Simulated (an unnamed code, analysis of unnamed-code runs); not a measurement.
# SiO2 (P3_121): P_Si, q = −1, part 2 of 2

Aim: the structure, spin and electronic states of P_Si in SiO2 (P3_121) with charge −1. The model is a cell of 72 host atoms with 1 Si taken out and 1 P put in.

unnamed code; plane-wave PAW DFT, PBE; relaxation and single points of a defect supercell at fixed charge in a uniform background.

So far: Starting point; Relaxation, PBE.

## 3. Single point on the relaxed structure

Level of this step: plane-wave PAW DFT, PBE; single point of a charged defect supercell on the structure relaxed with PBE; PAW set soft_1 (unnamed code).

This run also reports how far each state near the gap is spread.

qm1.point/input.yaml

```yaml
crystal:
  checkpoint: "../qm1.relax_smeared.run"
  host: checkpoint
total_charge: -1
basis:
  ecutwfc: 420
  xc_grid: 2
hamiltonian:
  xc: pbe
  pseudopotentials: { kind: paw, paw: { folder: soft_1 } }
kpoints:
  mp_grid: { grid: [1, 1, 1] }
scf:
  occupations: { method: fermi_dirac, width: 0.01 }
  max_iter: 100
output:
  forces: true
  eigenvalues: true
  charged_corrections:
    epsilon: [2.49, 2.49, 2.52]
    static_epsilon: [4.64, 4.64, 4.86]
    defect_position: [0.261765, 0.261765, 0.5]
  eigenstates: { localisation: true }
  populations: true
  band_densities: [{ bands: [v1, v1] }, { bands: [c1, c1] }]
  write_density: true
  write_potential: true
  volumetric_format: npy
checkpoint:
  read: "../qm1.relax_smeared.run"
  write: "../qm1.point.run"
  compress: false
  write_wavefunctions: false
  write_every: 100000
```

The run is started by

```bash
> dft run input.yaml --threads 4 --pin off --max-ram 7536MiB --backend cpu --events-out ev --progress --plain --runs-dir out
```

Numbers of over 12 decimals in the logs are rounded to 6 here.

The program printed:

```text
[...]
crystal.checkpoint: the structure is that of <dir>, a `relax` run, at its step 9: its result, under pbe at a charge of -1 e; 72 atoms read, 0 with a starting moment; crystal.structure_sha256 for this input is
[...]
Crystal: 72 atoms, lattice volume = 962.188 Å³
Basis set: ecut = 420 eV, 18793 PW (Γ), exchange–correlation on 144×144×150 points (8 copies of the dense FFT grid, shifted against one another)
Bands: 265, of which v1, the nominal top of the filled ones, is band 193 counted from 1 (192 counted from 0)
Symmetry: 1 space group operations
[...]
k-points: 1
[...]
SCF iter   1: F=—  HF=-42685.092616 eV  |F-HF|=—  |Δ(HF+E_count)|=         —  Δρ=1.53e-6  dr2=2.14e-8  ethr=1.75e-11  ⟨swp⟩=4.0  Hψ=634  notcnv=0
[...]
SCF iter   2: F=-42685.092616 eV  HF=-42685.092616 eV  |F-HF|=4.15e-9  |Δ(HF+E_count)|=   2.69e-9  Δρ=6.80e-7  dr2=5.58e-9  ethr=5.54e-12  ⟨swp⟩=9.0  Hψ=1606  notcnv=0
SCF 1 converged in 2 iterations: F = -42685.092616 eV  dr2 = 5.58e-9
[...]
SCF converged after 2 iterations
Free energy (F): -42685.092616 eV
[...]
Internal energy: -42685.092616 eV  (E = F + TS)
E sigma→0 (E₀):  -42685.092616 eV
Fermi energy:    8.204837 eV
[...]
--- Forces (eV/Å), atoms counted from 1 ---
  atom   1  Si    -0.00000694     0.00007358    -0.00017004
  atom   2  Si     0.00068914    -0.00034087     0.00066977
  [... 1 atom left out ...]
  atom   4  O      0.00086060     0.00057443     0.00090773
  [... 4 atoms left out ...]
  atom   9  O      0.00055243     0.00048645     0.00010692
  atom  10  P     -0.00053304    -0.00046837     0.00000540
  [... 1 atom left out ...]
  atom  12  Si    -0.00079976    -0.00005945    -0.00101446
  [... 1 atom left out ...]
  atom  14  O     -0.00013340     0.00069345     0.00020796
  atom  15  O      0.00061608    -0.00053785    -0.00027920
  atom  16  O      0.00045915     0.00075125    -0.00096010
  [... 13 atoms left out ...]
  atom  30  Si    -0.00069521    -0.00025968     0.00075488
  [... 7 atoms left out ...]
  atom  38  Si     0.00037514    -0.00074930    -0.00121004
  [... 34 atoms left out ...]
  max |Σ_I F_I| component: 1.37e-6 eV/Å
[...]
F Makov-Payne    = n/a  (the rows are of the electrons' constant alone; dft place-levels tells what screens the charge)
[...]
--- Band table (eV) ---
[...]
--- Löwdin populations: 72 sites ---
  site symbol       q [e]
     0     Si      2.3120
     1     Si      2.3366
  [... 1 atom left out ...]
     3      O      6.7141
  [... 4 atoms left out ...]
     8      O      6.7138
     9      P      2.9435
  [... 1 atom left out ...]
    11     Si      2.3366
  [... 1 atom left out ...]
    13      O      6.7138
    14      O      6.7554
    15      O      6.7141
  [... 13 atoms left out ...]
    29     Si      2.3390
  [... 7 atoms left out ...]
    37     Si      2.3390
  [... 34 atoms left out ...]
  spilling = 0.014388 (of n_electrons = 386.000000)
--- Band densities, each state counted as filled ---
  window                                       electrons  max residual (eV)  cut levels
  bands: [v1, v1]                               2.000000             2.4e-9           0
  bands: [c1, c1]                               2.000000             3.5e-5           0
```

It took 5.5 s on 4 threads of Arm Neoverse V2, shared host; peak memory 1 GiB; 20 s of CPU time.

From eigenstates.tsv, first k-point; energies on the run's zero. The participation number counts the atoms that a state is spread over, of 72; bands count from 0.

| spin | band | energy (eV) | occupation | participation | largest share on | share |
| --- | --- | --- | --- | --- | --- | --- |
| both | 187 | 1.861 | 2.00 | 22.8 | O36 | 0.07 |
| both | 188 | 1.898 | 2.00 | 30.8 | O61 | 0.07 |
| both | 189 | 1.969 | 2.00 | 35.1 | O71 | 0.05 |
| both | 190 | 1.983 | 2.00 | 32.8 | O7 | 0.05 |
| both | 191 | 1.984 | 2.00 | 31.0 | O49 | 0.06 |
| both | 192 | 7.426 | 2.00 | 62.5 | P10 | 0.04 |
| both | 193 | 8.983 | 0.00 | 19.3 | P10 | 0.16 |
| both | 194 | 9.322 | 0.00 | 47.9 | P10 | 0.04 |
| both | 195 | 9.579 | 0.00 | 50.9 | O63 | 0.04 |
| both | 196 | 9.610 | 0.00 | 52.4 | P10 | 0.05 |
| both | 197 | 9.625 | 0.00 | 53.7 | O52 | 0.04 |

Under PBE at the zone centre alone, the highest filled state is spread over 62 of 72 atoms, and the lowest empty one, 1.56 eV above it, is spread over 19 of 72 atoms.

Valence electrons by atom (Löwdin), nearest atoms first, with the excess over far atoms of the same element, which can also hold differences between inequivalent host sites (the log counts sites from 0):

| atom | distance from the centre (Å) | electrons | excess |
| --- | --- | --- | --- |
| P10 | 0.02 | 2.944 | - |
| O14 | 1.56 | 6.714 | -0.044 |
| O9 | 1.56 | 6.714 | -0.044 |
| O4 | 1.58 | 6.714 | -0.044 |
| O16 | 1.58 | 6.714 | -0.044 |
| Si30 | 3.12 | 2.339 | 0.024 |
| Si38 | 3.12 | 2.339 | 0.024 |
| Si2 | 3.13 | 2.337 | 0.022 |

Smooth density of the highest filled band in the ac plane at fractional y = 0.262, through the centre, with atoms of Si and O and P within 0.45 Å of it.

Values in units of 1e-2 Å⁻³, 13 rows by 16 columns, each cell a mean:
```
0.1 0.1 0.2 0.1 0.2 0.1 1.1 0.3 0.1 0.1 0.2 0.1 0.2 0.1 1.0 0.3
0.2 0.1 0.5 0.1 0.1 0.1 0.3 0.1 0.2 0.1 0.5 0.1 0.1 0.1 0.3 0.1
0.2 0.2 0.1 0.1 0.2 0.2 0.3 0.3 0.2 0.2 0.1 0.1 0.2 0.2 0.3 0.4
0.1 0.1 0.2 0.2 0.2 0.3 0.2 0.1 0.1 0.1 0.2 0.2 0.2 0.2 0.2 0.2
0.1 0.2 0.3 0.2 0.2 0.3 0.3 0.2 0.1 0.2 0.2 0.1 0.1 0.2 0.2 0.2
0.2 0.4 0.7 1.4 1.4 1.2 0.4 0.2 0.2 0.3 0.3 0.3 0.2 0.3 0.2 0.2
0.2 0.2 0.5 1.4 1.0 0.9 1.7 0.2 0.3 0.2 0.1 0.2 0.3 0.2 0.5 0.2
0.4 0.3 2.2 0.7 0.9 0.8 3.9 0.4 0.8 0.2 1.1 0.1 0.3 0.2 1.9 0.5
0.5 0.6 0.3 0.1 0.2 0.2 0.3 0.8 0.6 0.2 0.2 0.1 0.2 0.2 0.2 0.3
0.2 0.4 0.3 0.2 0.2 0.3 0.4 0.4 0.1 0.2 0.2 0.2 0.2 0.3 0.3 0.3
0.1 0.1 0.2 0.2 0.2 0.2 0.2 0.1 0.1 0.1 0.2 0.2 0.1 0.2 0.2 0.1
0.2 0.2 0.2 0.2 0.1 0.2 0.2 0.2 0.2 0.2 0.2 0.2 0.1 0.2 0.2 0.2
0.2 0.2 0.3 0.3 0.2 0.2 0.1 0.1 0.2 0.2 0.3 0.3 0.2 0.2 0.1 0.1
```
Columns run along a (10.0 Å), rows up along c (11.0 Å). Atoms in or near the plane, at fractional coordinates: Si at (0.26, 0.00), Si at (0.00, 0.33), O at (0.42, 0.44), P at (0.26, 0.50), Si at (0.00, 0.83), O at (0.42, 0.94), Si at (0.76, 0.00), Si at (0.50, 0.33), O at (0.92, 0.44), Si at (0.76, 0.50), Si at (0.50, 0.83), O at (0.92, 0.94).

Smooth density of the lowest empty band in the ac plane at fractional y = 0.262, through the centre, with atoms of Si and O and P within 0.45 Å of it.

Ten steps, logarithmic in the rise over the least value, from '0' (0.00 Å⁻³) to '9' (0.18 Å⁻³), each cell a mean:
```
0000001110132001000001102420
1001200210232011013201103430
1101100110010012013200100100
0000000000000111100000000000
0000000000001100100000000000
0000000000001100000000000000
0000000000000000000000000000
0000000000000000000000000000
0001222122210000000000000000
0123455665421000000000000000
0124688888521000000110000000
0124688688431011001110000000
1112367775895133112101110330
2216875775994565233112210341
3434772432654676233011100110
2454120110014554100000000001
1454210000012211000000000111
0233210000000001100000000111
0000000000000000000000000000
0000000000000000000111111000
0000000000000000001111111100
0000111111100000111121111110
0111122222100001112222221000
0000111111000001111211110000
```
Columns run along a (10.0 Å), rows up along c (11.0 Å). Atoms in or near the plane, at fractional coordinates: Si at (0.26, 0.00), Si at (0.00, 0.33), O at (0.42, 0.44), P at (0.26, 0.50), Si at (0.00, 0.83), O at (0.42, 0.94), Si at (0.76, 0.00), Si at (0.50, 0.33), O at (0.92, 0.44), Si at (0.76, 0.50), Si at (0.50, 0.83), O at (0.92, 0.94).

Valence density in the ac plane at fractional y = 0.262, through the centre, with atoms of Si and O and P within 0.45 Å of it. It is the smooth field of the valence electrons, not physical close to the nuclei.

Ten steps, logarithmic in the rise over the least value, from '0' (0.0 e/Å³) to '9' (5.3 e/Å³), each cell a mean:
```
3224554346798632245543467885
4346775446899743467764468997
4457875334677644578753346776
3356653212344433566542123444
3443321000123334433210001233
5542100000013444421000000134
4432100000012344310000000123
3321000110001222210011100012
1110012221000011000122211001
0000124443100000001234321000
0001245554321000012333332211
1012344345554310123332345543
3224565457898532345543468986
4346776556898643578754468997
4457875434677544678753346776
2345653212344333566532123444
3443321000123334433210001233
5542100000013455421000000134
4432000000012344310000000123
2221000110001233210011100012
1100012221100011000122211000
0000123432100000001234331000
0001233333221100012334332210
1012333234554310123332345543
```
Columns run along a (10.0 Å), rows up along c (11.0 Å). Atoms in or near the plane, at fractional coordinates: Si at (0.26, 0.00), Si at (0.00, 0.33), O at (0.42, 0.44), P at (0.26, 0.50), Si at (0.00, 0.83), O at (0.42, 0.94), Si at (0.76, 0.00), Si at (0.50, 0.33), O at (0.92, 0.44), Si at (0.76, 0.50), Si at (0.50, 0.83), O at (0.92, 0.94).

From the caveats of place-levels on the PBE run of this state at the zone centre alone, each cut to its opening words:

- charge −1: it parts from the run at its places by a charge that spreads by about 3 Å along one vector (1.5 Å or more is wide), by its potential at epsilon [2.49, 2.49, [...]
- charge −1: its only k-point is the zone centre, where a defect's energies can be off by tenths of an eV or more
- charge −1: its alignment with the host at atomic sites is doubtful: the mean over the far sites moves by -0.0944 eV from their farther parts to their nearer, more than [...]
- charge −1: its displacements don't fall off away from the defect: farther atoms stand 0.03 Å off the host's places

## 4. What came out

| Item | Value |
| --- | --- |
| charge | −1 |
| total moment | none, the run has no spin polarisation |
| energy gained in the first finished relaxation of this state as set up | 3.03 eV, from the randomly displaced start |
| largest displacement from the ideal sites | 0.07 Å |
| neighbours of P10 | O 1.57, O 1.57, O 1.57, O 1.57, Si 3.13, Si 3.13, Si 3.13, Si 3.13 Å |
| move of P10 off its site | 0.02 Å |
| highest filled state at the first k-point | spread over 62 of 72 atoms |
| lowest empty state at the first k-point | 1.56 eV above it, spread over 19 of 72 atoms |

**Reading.** At charge −1 the cell relaxes by 3.03 eV from its start (a figure that depends in part on that start) in its first finished relaxation; after the last one (PBE) atoms stand up to 0.07 Å from the ideal sites; at the first k-point the highest filled state is spread over 62 of 72 atoms and the lowest empty one lies 1.56 eV above it. place-levels (PBE) holds charge −1 at 0 μB. The energy fell by 3.032 eV from the randomly displaced start; against the sites as typed, O9 ends farthest off, by 0.07 Å. Against a neutral run at the same places, place-levels reads the difference in charge as wide (3.05 Å where it is widest against the cell, wide from 1.51 Å); the carrier so read can be that of either run. Keep in mind: sampling at the zone centre alone can move energies of charged and open-shell states by tenths of an eV or more in cells of this size; PBE makes the gap too small and tends to spread out bound carriers.

[Logs are printed without paths, hosts, clocks, repeated set-up lines and the standing remarks that a program may print on its own settings, such as how far it seeks lower states.]

[Hosts, paths, dates, database ids (printed as entryN), source tags and the programs' standing remarks are cut or masked in the printed files.]

[A defect's name tells the site on which it was built; relaxed atoms can leave that site.]

[For some hosts the program warned that the k-mesh of the response run may be too coarse for force constants and the static dielectric constant; such warnings are not shown here.]
